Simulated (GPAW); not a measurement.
Consider YB2 (P6/mmm).

```
Y B
1.0
     3.30420    0.00000    0.00000
    -1.65210    2.86152    0.00000
     0.00000    0.00000    3.84650
Y B
1 2
Direct
  0.00000 0.00000 0.00000
  0.66667 0.33333 0.50000
  0.33333 0.66667 0.50000
```

Absorber: atom 2, with 3 B at 1.91 Å (trigonal planar, site symmetry -6m2). Method: GPAW, LDA, excited-electron core hole (neutral cell), 24-atom cell with 6.6 Å between holes, 6×6×4 k points, dipole transitions, Gaussian full width 0.9 eV up to 4 eV, rising linearly to 3.5 eV at 25 eV.

Question: Where do the maxima of the B K edge fall?

Main maxima up to 24 eV above the zero (height): 3.0 eV (1.00), 6.7 eV (2.13), 8.8 eV (1.73) and 23.4 eV (0.75). A K edge sees empty p states on the absorber. The total-energy difference is 189.94 eV. One term is added: -5.56 eV, since the hole is spin-paired here and a spin-polarised one costs that much less in the free atom (computed apart). The photon energy is then 184.38 eV. The functional leaves an error in such absolute values: in the free atom LDA prices this hole 2.2 eV below PBE (computed apart), and PBE is itself good to a few eV.

The B K spectrum (energy from the lowest empty level; intensity scaled to a mean of 1 over the first 20 eV; polarised curves are means over the symmetry-equivalent atoms):

```csv
E (eV),isotropic,ε ⊥ c,ε ∥ c
-2.00,0.00,0.00,0.00
-1.25,0.00,0.00,0.00
-0.50,0.04,0.03,0.06
0.25,0.22,0.16,0.33
1.00,0.23,0.16,0.38
1.75,0.44,0.25,0.83
2.50,0.93,0.72,1.34
3.25,0.98,1.00,0.93
4.00,1.02,1.15,0.78
4.75,1.35,1.41,1.22
5.50,1.62,1.54,1.78
6.25,1.96,1.70,2.49
7.00,2.09,1.85,2.55
7.75,1.72,1.77,1.63
8.50,1.72,1.97,1.21
9.25,1.70,2.11,0.89
10.00,1.67,2.11,0.79
10.75,1.57,1.93,0.85
11.50,1.19,1.39,0.78
12.25,0.86,0.98,0.62
13.00,0.78,0.95,0.45
13.75,0.81,1.03,0.35
14.50,0.74,0.94,0.36
15.25,0.61,0.70,0.42
16.00,0.50,0.51,0.47
16.75,0.43,0.39,0.52
17.50,0.39,0.31,0.56
18.25,0.38,0.26,0.61
19.00,0.38,0.25,0.65
19.75,0.41,0.27,0.69
20.50,0.47,0.33,0.74
21.25,0.56,0.43,0.82
22.00,0.66,0.54,0.90
22.75,0.73,0.63,0.94
23.50,0.75,0.66,0.92
24.25,0.71,0.65,0.84
25.00,0.64,0.60,0.73
25.75,0.56,0.54,0.60
26.50,0.49,0.49,0.50
27.25,0.46,0.48,0.43
28.00,0.46,0.49,0.41
28.75,0.48,0.51,0.44
29.50,0.50,0.49,0.50
30.25,0.49,0.45,0.58
31.00,0.48,0.41,0.63
31.75,0.47,0.39,0.63
```

The structure is a published determination, not relaxed.

Wall times of the underlying runs (GPAW, LDA, YB2, cutoff 430 eV), all on 4 MPI ranks of Arm Neoverse V2, shared host:

| run | atoms | k-mesh | spectrum's k-mesh | empty bands | core hole | wall time |
| --- | --- | --- | --- | --- | --- | --- |
| SCF | 3 | 9×9×7 | – | – | – | 4 s |
| core-level spectrum | 24 | 5×5×3 | 6×6×4 | 216 | XCH | 22 min |

[Banner, clock and machine lines of the logs are left out without a mark of their own.]

[Logs are printed without paths, hosts, clocks, repeated set-up lines and the standing remarks that a program may print on its own settings, such as how far it seeks lower states.]

[Hosts, paths, dates, database ids (printed as entryN), source tags and the programs' standing remarks are cut or masked in the printed files.]

[Lists of maxima count a maximum above −3 eV only where it reaches 4 % of the highest in the window and stands out from its surroundings by 2 % of it (1.5 % where it reaches 55 %); shoulders and weaker maxima are passed over, and of the rest the first, up to two pre-edge ones and the few strongest are named.]
